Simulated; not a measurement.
# SnSe2 (layers cut from the bulk crystal): band gap by G0W0 on PBE, part 2 of 2

Wanted: the fundamental gap of SnSe2 (layers cut from the bulk crystal) with a many-body correction, and what it costs.

PBE, then G0W0 on it, plane waves, PAW. Known limits of the many-body steps: not at the basis limit; coarse mesh for a sheet; no spin-orbit coupling.

So far. Step 3 (The PBE band structure): The gap is indirect, with the least direct gap 0.27 eV higher.

**4. The quasiparticle correction**

G0W0 replaces the xc potential by the self-energy, built once from these orbitals. Only a window of levels is corrected, while the sums run over the empty bands that the input names. This step takes PAW set soft_1 files.

This step: G0W0 on PBE, plane waves, PAW; PAW set soft_1.

Contents of input.yaml:

```yaml
crystal:
  lattice:
    - [3.8365779286, 0.0, 0.0]
    - [-1.9182889643, 3.3225739498, 0.0]
    - [0.0, 0.0, 41.6]
  atoms:
    - { symbol: Se, position: [0.3333333333, 0.6666666667, 0.3897155451] }
    - { symbol: Sn, position: [0.0, 0.0, 0.4280343979] }
    - { symbol: Se, position: [0.6666666667, 0.3333333333, 0.4663695837] }
    - { symbol: Se, position: [0.3333333333, 0.6666666667, 0.5336304163] }
    - { symbol: Sn, position: [0.0, 0.0, 0.5719656021] }
    - { symbol: Se, position: [0.6666666667, 0.3333333333, 0.6102844549] }
  periodic: [true, true, false]
kpoints:
  mp_grid: { grid: [6, 6, 1] }
hamiltonian:
  xc: pbe
  pseudopotentials: { kind: paw, paw: { folder: soft_1 } }
scf:
  occupations: { method: fixed }
  convergence: { dr2_threshold: 1.0e-10 }
gw:
  n_empty_bands: 631
  ecut_chi: 65.0
  qp_bands: [v2, c2]
  qp_kpoints: band_edges
  screening: { model: contour_deformation }
```

The run is started by

```console
$ dft run input.yaml --threads 2 --pin off --max-ram 92160MiB --backend cuda --events-out ev --progress --plain --runs-dir out --devices 1 --max-vram 13GiB
```

Numbers of over 12 decimals in the logs are rounded to 6 here.

Log:

```text
GPUs: using 1 of 1 available (devices: 1).
[...]
GPU FFT provider: cuFFT
GPU libraries: cuBLAS 13.8.2, cuFFT 12.4.0, cuSOLVER 12.3.4
Crystal: 6 atoms, lattice volume = 530.288 Å³
Basis set: ecut = 420 eV, 10375 PW (Γ)
Bands: 56, of which v1, the nominal top of the filled ones, is band 46 counted from 1 (45 counted from 0)
Symmetry: 12 space group operations
[...]
k-points: 7 of 36
[...]
GPU buffer pool allocated for 209952 grid points (all kernels)
[...]
SCF iter  14: F=-33926.883708 eV  HF=-33926.883708 eV  |F-HF|=1.67e-10  |Δ(HF+E_count)|=  7.28e-11  Δρ=3.51e-8  dr2=4.53e-11  ethr=1.00e-12  ⟨swp⟩=21.7  Hψ=2207  notcnv=0
SCF 1 converged in 14 iterations: F = -33926.883708 eV  dr2 = 4.53e-11
[...]
the band table was solved once the SCF had ended and its energy, with any forces and stress, was formed, with the checks that follow a solve (2012 applications of the Hamiltonian). They found nothing against the state; the energy, forces and stress were not computed again (output.eigenvalues in the input reference)
[...]
G₀W₀ screening: q 1/7
[... further progress lines ...]
SCF converged after 14 iterations
Free energy (F): -33926.883708 eV
[...]
Internal energy: -33926.883708 eV  (E = F + TS)
E sigma→0 (E₀):  -33926.883708 eV
Fermi energy:    -5.937835 eV
[...]
--- Band table (eV; the first three rows and the last of 7) ---
  k-point 0: bands = [... 42 lower, -6.1573, -6.1573, -6.0380, -6.0380, -4.6757, -3.7913, -2.9133, -2.8037, ... 6 higher]
  k-point 1: bands = [... 42 lower, -7.0803, -6.2156, -6.1361, -5.9378, -3.9307, -3.6328, -2.2105, -1.8437, ... 6 higher]
  k-point 2: bands = [... 42 lower, -6.9737, -6.4567, -6.3870, -6.1010, -4.8489, -4.4756, -1.9231, -1.6758, ... 6 higher]
  k-point 6: bands = [... 42 lower, -7.2643, -7.2643, -6.4773, -6.4773, -4.5956, -3.8556, -1.1439, -1.1439, ... 6 higher]
  ° read free of the cell's end (the report's vacuum.weakly_bound_levels)
--- G₀W₀: contour deformation, 7 samples at zero and on the imaginary axis and 2 off it, 36 q-points, 631 empty bands' worth ---
  eigenvalues of the whole cell's RPA ε∞ on this k-mesh (on a slab, of 1 + 4πα/V) = 1.2543, 4.6524, 4.6524; static W/v taken at q = 0 is 0.383567
  bands read: the sum over 677 bands ends inside a degenerate multiplet in 1 slot, whose members it reads at an even weight; the widest, k=0: bands 677 to 678 (counted from 1) at 1/2 each
  gw.qp_kpoints: band_edges: 7 of 7 stored k-points solved, in 1 pass; an edge of the gap read off the rows below is read off those points alone
    ik  band        ε_KS         Σx   Σc(E_QP)       V_xc       Z   E_QP_lin       E_QP  E_QP is
     0    45     -6.0380   -17.4942     1.6692   -15.5423  0.7132    -6.3239    -6.3207  root
     0    46     -6.0380   -17.4942     1.6692   -15.5423  0.7132    -6.3239    -6.3207  root
     0    47     -4.6757   -11.6907    -2.6853   -14.8114  0.7522    -4.2348    -4.2404  root
     0    48     -3.7913   -11.7799    -3.0010   -15.2795  0.7378    -3.2822    -3.2928  root
     1    45     -6.1361   -17.4007     1.7742   -15.3274  0.7089    -6.4390    -6.4352  root
     1    46     -5.9378   -17.5111     1.6695   -15.5575  0.7150    -6.2251    -6.2220  root
     1    47     -3.9307   -11.7361    -3.0260   -15.2444  0.7270    -3.4400    -3.4485  root
     1    48     -3.6328   -12.0133    -3.1620   -15.6912  0.7203    -3.1065    -3.1169  root
     2    45     -6.3870   -17.2661     1.8935   -15.0508  0.7016    -6.7144    -6.7088  root
     2    46     -6.1010   -17.4333     1.7462   -15.3845  0.7111    -6.4074    -6.4036  root
     2    47     -4.8489   -11.2025    -2.7288   -14.3244  0.7383    -4.4507    -4.4558  root
     2    48     -4.4756   -10.8105    -3.0217   -14.2512  0.7354    -4.0497    -4.0567  root
     3    45     -6.5225   -17.2275     1.9569   -14.9404  0.6957    -6.8579    -6.8526  root
     3    46     -6.2093   -17.4021     1.7908   -15.2999  0.7084    -6.5252    -6.5206  root
     3    47     -5.2752   -10.9389    -2.6453   -13.9472  0.7407    -4.9086    -4.9122  root
     3    48     -4.9305   -11.3011    -2.6413   -14.3049  0.7387    -4.5640    -4.5680  root
     4    45     -6.5690   -16.9320     2.0384   -14.5316  0.7002    -6.9383    -6.9310  root
     4    46     -6.0564   -17.3006     1.7844   -15.2035  0.7131    -6.3731    -6.3691  root
     4    47     -3.8804   -11.7235    -3.1523   -15.3683  0.7176    -3.3756    -3.3879  root
     4    48     -3.8491   -12.0620    -3.0721   -15.6326  0.7161    -3.3418    -3.3506  root
     5    45     -6.5468   -16.7912     1.8635   -14.6018  0.7002    -6.8783    -6.8726  root
     5    46     -6.3829   -17.1729     1.9725   -14.8516  0.7044    -6.7380    -6.7316  root
     5    47     -4.4301   -11.5583    -2.8365   -14.8282  0.7293    -3.9889    -3.9966  root
     5    48     -4.2251   -11.5824    -2.9877   -15.0300  0.7228    -3.7578    -3.7652  root
     6    45     -6.4773   -17.0485     1.9571   -14.7487  0.7008    -6.8258    -6.8200  root
     6    46     -6.4773   -17.0485     1.9571   -14.7487  0.7008    -6.8258    -6.8200  root
     6    47     -4.5956   -10.8646    -2.8819   -14.1609  0.7340    -4.1752    -4.1812  root
     6    48     -3.8556   -11.4770    -3.2876   -15.2629  0.7102    -3.3430    -3.3573  root
```

Run time: 48 s. Hardware: 1 × NVIDIA H100 80GB HBM3 (shared by 6 runs) with 2 threads of AMD EPYC 7R13 (Zen 3), shared host; peak memory 2.8 GiB; 74 s of CPU time.

This step gave:

```yaml
bands_summed: 677
plane_waves_in_the_screening_matrix: 673
q_points_in_the_mesh: 36
g0w0_gap_on_the_mesh: 1.310 eV
k_of_the_valence_top: 0, 0.1667, 0
k_of_the_conduction_bottom: 0, -0.5, 0
starting_gap_on_the_mesh: 0.6626 eV
z_at_the_valence_top: 0.7150
z_at_the_conduction_bottom: 0.7407
least_direct_g0w0_gap_on_the_computed_points: 1.608 eV
```

The gap on the mesh goes from 0.66 eV to 1.31 eV, a correction of +0.65 eV. Between the two edge states, bare exchange in place of the xc potential would open the gap by 4.96 eV, and correlation takes back 4.31 eV.

Limits: finite bands, cutoff and mesh; coarse mesh for a sheet; no spin-orbit coupling. v1 is the top filled band, c1 the lowest empty one. The levels before and after the correction (eV, zero at the valence-band top of each column):

|  | conduction bottom | valence top |
| --- | --- | --- |
| Kohn-Sham | 0.66 | 0.00 |
| G0W0 | 1.31 | 0.00 |

|  | level | occupation | energy (eV) |
| --- | --- | --- | --- |
| Kohn-Sham | (0 0.167 0) v2 | 2 | -0.198 |
| Kohn-Sham | (0 0.167 0) v1 | 2 | 0.000 |
| Kohn-Sham | (0 0.167 0) c1 | 0 | 2.007 |
| Kohn-Sham | (0 0.167 0) c2 | 0 | 2.305 |
| Kohn-Sham | (0 -0.5 0) v2 | 2 | -0.585 |
| Kohn-Sham | (0 -0.5 0) v1 | 2 | -0.271 |
| Kohn-Sham | (0 -0.5 0) c1 | 0 | 0.663 |
| Kohn-Sham | (0 -0.5 0) c2 | 0 | 1.007 |
| G0W0 | (0 0.167 0) v2 | 2 | -0.213 |
| G0W0 | (0 0.167 0) v1 | 2 | 0.000 |
| G0W0 | (0 0.167 0) c1 | 0 | 2.774 |
| G0W0 | (0 0.167 0) c2 | 0 | 3.105 |
| G0W0 | (0 -0.5 0) v2 | 2 | -0.631 |
| G0W0 | (0 -0.5 0) v1 | 2 | -0.299 |
| G0W0 | (0 -0.5 0) c1 | 0 | 1.310 |
| G0W0 | (0 -0.5 0) c2 | 0 | 1.654 |

How the two edges are built up, in eV (the quasiparticle level is the starting level plus Σx plus Σc less Vxc):

| run | edge | start | Σx | Σc | Vxc | Z | QP |
| --- | --- | --- | --- | --- | --- | --- | --- |
| G0W0 | valence top | -5.94 | -17.51 | 1.67 | -15.56 | 0.71 | -6.22 |
| G0W0 | conduction bottom | -5.28 | -10.94 | -2.65 | -13.95 | 0.74 | -4.91 |

**5. What spin-orbit coupling does to the gap**

Spin-orbit coupling can split or shift the edges; a non-collinear run measures by how much.

This step: DFT, PBE with spin-orbit coupling, plane waves, PAW; PAW set soft_1.

input.yaml, as its differences from that of step 4:

```diff
@@ -15,13 +15,25 @@
   mp_grid: { grid: [6, 6, 1] }
+  band_path:
+    path:
+      - [0.0, 0.0, 0.0]
+      - [0.5, 0.0, 0.0]
+      - [0.3333333333, 0.3333333333, 0.0]
+      - [0.15, 0.0, 0.0]
+    npoints: 1
 hamiltonian:
   xc: pbe
-  pseudopotentials: { kind: paw, paw: { folder: soft_1 } }
+  pseudopotentials: { kind: paw_fr, paw: { folder: soft_1 } }
 scf:
-  occupations: { method: fixed }
-  convergence: { dr2_threshold: 1.0e-10 }
-gw:
-  n_empty_bands: 631
-  ecut_chi: 65.0
-  qp_bands: [v2, c2]
-  qp_kpoints: band_edges
-  screening: { model: contour_deformation }
+  occupations: { method: fermi_dirac, width: 0.02 }
+  n_extra_bands: 12
+magnetization:
+  noncollinear: true
+  spin_orbit: true
+output:
+  eigenvalues: true
+  forces: true
+  stress: true
+  write_density: true
+  write_potential: true
+  elf: true
+  volumetric_format: npy
```

Log:

```text
[...]
GPUs: using 1 of 1 available (devices: 1).
[...]
non-collinear run that drives no moment, with spin-orbit: no starting moment large enough to seed its density (crystal.atoms[].spin), no starting occupations that ask for one, no magnetisation constraint and no magnetic field, so the semilocal B_xc is pinned to zero
[...]
GPU FFT provider: cuFFT
GPU libraries: cuBLAS 13.8.2, cuFFT 12.4.0, cuSOLVER 12.3.4
Crystal: 6 atoms, lattice volume = 530.288 Å³
Basis set: ecut = 420 eV, 10375 PW (Γ), exchange–correlation on 54×54×576 points (8 copies of the dense FFT grid, shifted against one another)
Bands: 104, of which v1, the nominal top of the filled ones, is band 92 counted from 1 (91 counted from 0)
Symmetry: 12 space group operations + 12 with time reversal
[...]
k-points: 7 of 36
Projection manifold: j_resolved (fully-relativistic pseudo-atomic orbitals)
[...]
GPU buffer pool allocated for 209952 grid points (all kernels)
[...]
SCF iter   1: F=—  HF=-33932.351559 eV  |F-HF|=—  |Δ(HF+E_count)|=         —  Δρ=1.59e-2  dr2=2.00e0  dr2_m=0.00e0 (ungated)  ethr=2.18e-3  |M|=0.00e0 ∫|m|=0.00e0 μB  |m|>n=0.0e0 m-floor=0.0e0 τ_xc=0.0e0  β_m=0.30  ⟨swp⟩=2.0  Hψ=2530  notcnv=0
[...]
spin=Noncollinear: Resta preconditioning applied to the charge; magnetization (m_x, m_y, m_z) channels mix plain (no charge-response kernel on spin).
[...]
site 0: m = (+0.0000, +0.0000, +0.0000) μB, |m| = 0.0000 μB  (R = 1.13 Å)
  site 1: m = (+0.0000, +0.0000, +0.0000) μB, |m| = 0.0000 μB  (R = 1.13 Å)
  site 2: m = (+0.0000, +0.0000, +0.0000) μB, |m| = 0.0000 μB  (R = 1.13 Å)
  site 3: m = (+0.0000, +0.0000, +0.0000) μB, |m| = 0.0000 μB  (R = 1.13 Å)
  site 4: m = (+0.0000, +0.0000, +0.0000) μB, |m| = 0.0000 μB  (R = 1.13 Å)
  site 5: m = (+0.0000, +0.0000, +0.0000) μB, |m| = 0.0000 μB  (R = 1.13 Å)
Free energy (F): -33931.829721 eV
[...]
Internal energy: -33931.829721 eV  (E = F + TS)
E sigma→0 (E₀):  -33931.829721 eV
Entropy (-TS):   -0.000000 eV (-0.000 meV/atom)
Fermi energy:    -5.571065 eV
[...]
--- Forces (eV/Å), atoms counted from 1 ---
  atom   1  Se    -0.00000000     0.00000000    -0.10185784
  atom   2  Sn    -0.00000000    -0.00000000    -0.06397172
  atom   3  Se     0.00000000    -0.00000000    -0.01806762
  atom   4  Se     0.00000000     0.00000000     0.01806762
  atom   5  Sn     0.00000000     0.00000000     0.06397172
  atom   6  Se     0.00000000    -0.00000000     0.10185784
  max |Σ_I F_I| component: 1.39e-17 eV/Å
--- 2D stress c σ (N/m, compression-positive) ---
        2.505350       0.000000       0.000000
       -0.000000       2.505350       0.000000
        0.000000       0.000000       0.000000
  P = ½ c Tr σ = 2.5054 N/m
--- Band table (eV; the first three rows and the last of 7) ---
  k-point 0: bands = [... 88 lower, -6.0193, -6.0193, -5.9006, -5.9006, -4.6578, -4.6578, -3.7761, -3.7761, ... 8 higher]
  k-point 1: bands = [... 88 lower, -6.1196, -6.1196, -5.9022, -5.9022, -3.9267, -3.9267, -3.6257, -3.6257, ... 8 higher]
  k-point 2: bands = [... 88 lower, -6.3563, -6.3563, -6.0717, -6.0717, -4.8365, -4.8365, -4.4647, -4.4647, ... 8 higher]
  k-point 6: bands = [... 88 lower, -6.5170, -6.5170, -6.4348, -6.4348, -4.5891, -4.5891, -3.8492, -3.8492, ... 8 higher]
[key lines of the parts left out:]
SCF converged after 11 iterations
Magnetization: |M| = 0.0000 μB,  M = (+0.0000, +0.0000, +0.0000) μB
```

Run time: 9.7 s. Hardware: 1 × NVIDIA H100 80GB HBM3 (shared by 6 runs) with 2 threads; peak memory 1.5 GiB; 11 s of CPU time.

Numbers from this step:

```
gap                             : 0.6435 eV
valence top at                  : Γ
conduction bottom at            : M
least direct gap                : 0.9413 eV
cell height                     : 41.60 Å
thickness between outer atoms   : 9.176 Å
ionisation potential (top face) : 5.901 eV
electron affinity (top face)    : 5.257 eV
```

The gap stands −0.02 eV against PBE.

With spin-orbit coupling the PBE gap goes from 0.659 eV to 0.643 eV, a change of −0.016 eV, read at the same corners and edge points and on the mesh. Added to the G0W0 gap, 1.306 eV (1.310 eV on the mesh, less 0.003 eV for edges off it), it gives 1.291 eV.

**6. Results**

| Item | Value |
| --- | --- |
| PBE gap | 0.66 eV, indirect |
| G0W0 gap on the mesh | 1.31 eV, from k = (0.000, 0.167, 0.000) to k = (0.000, -0.500, 0.000) |
| with the spin-orbit change | 1.29 eV |
| GW settings | 6×6×1 mesh, 631 empty bands, screening to 65 eV, PAW set soft_1 files |
| known limits | not at the basis limit; coarse mesh for a sheet |

In words: The correction moves the gap on the mesh from 0.66 eV to 1.31 eV (+0.65 eV): the valence edge shifts by −0.28 eV and the conduction edge by +0.36 eV on the run's own scale; in a sheet such absolute shifts are far from their band limit. Z is 0.71 and 0.74 at the edges, as usual for well-defined quasiparticles. The GW step took 48 s, about 5.2 times the 9.2 s of the PBE step. The run is at finite bands, cutoff and mesh; with a second rung (306 bands and 36 eV gave 1.29 eV, 677 bands and 65 eV 1.31 eV), a line in one over the bands estimates the limit at 1.33 eV on this mesh. The coupling also moves a band edge to another k point, so its change of the gap does not carry over to G0W0 exactly. The mesh in the plane is coarse for a sheet; gap and any exciton binding can still move on denser ones.

[Paths, hosts, dates, memory and timing lines, banners, echoed tables and standing remarks are left out of the program output.]

[Logs are printed without paths, hosts, clocks, repeated set-up lines and the standing remarks that a program may print on its own settings, such as how far it seeks lower states.]

[Runs of the session that timed out or met a known fault of the program may be left out.]

[Cells called generated may have been cut or substituted from an entry of the Crystallography Open Database or the Materials Project.]

[Hosts, paths, dates, database ids (printed as entryN), source tags and the programs' standing remarks are cut or masked in the printed files.]
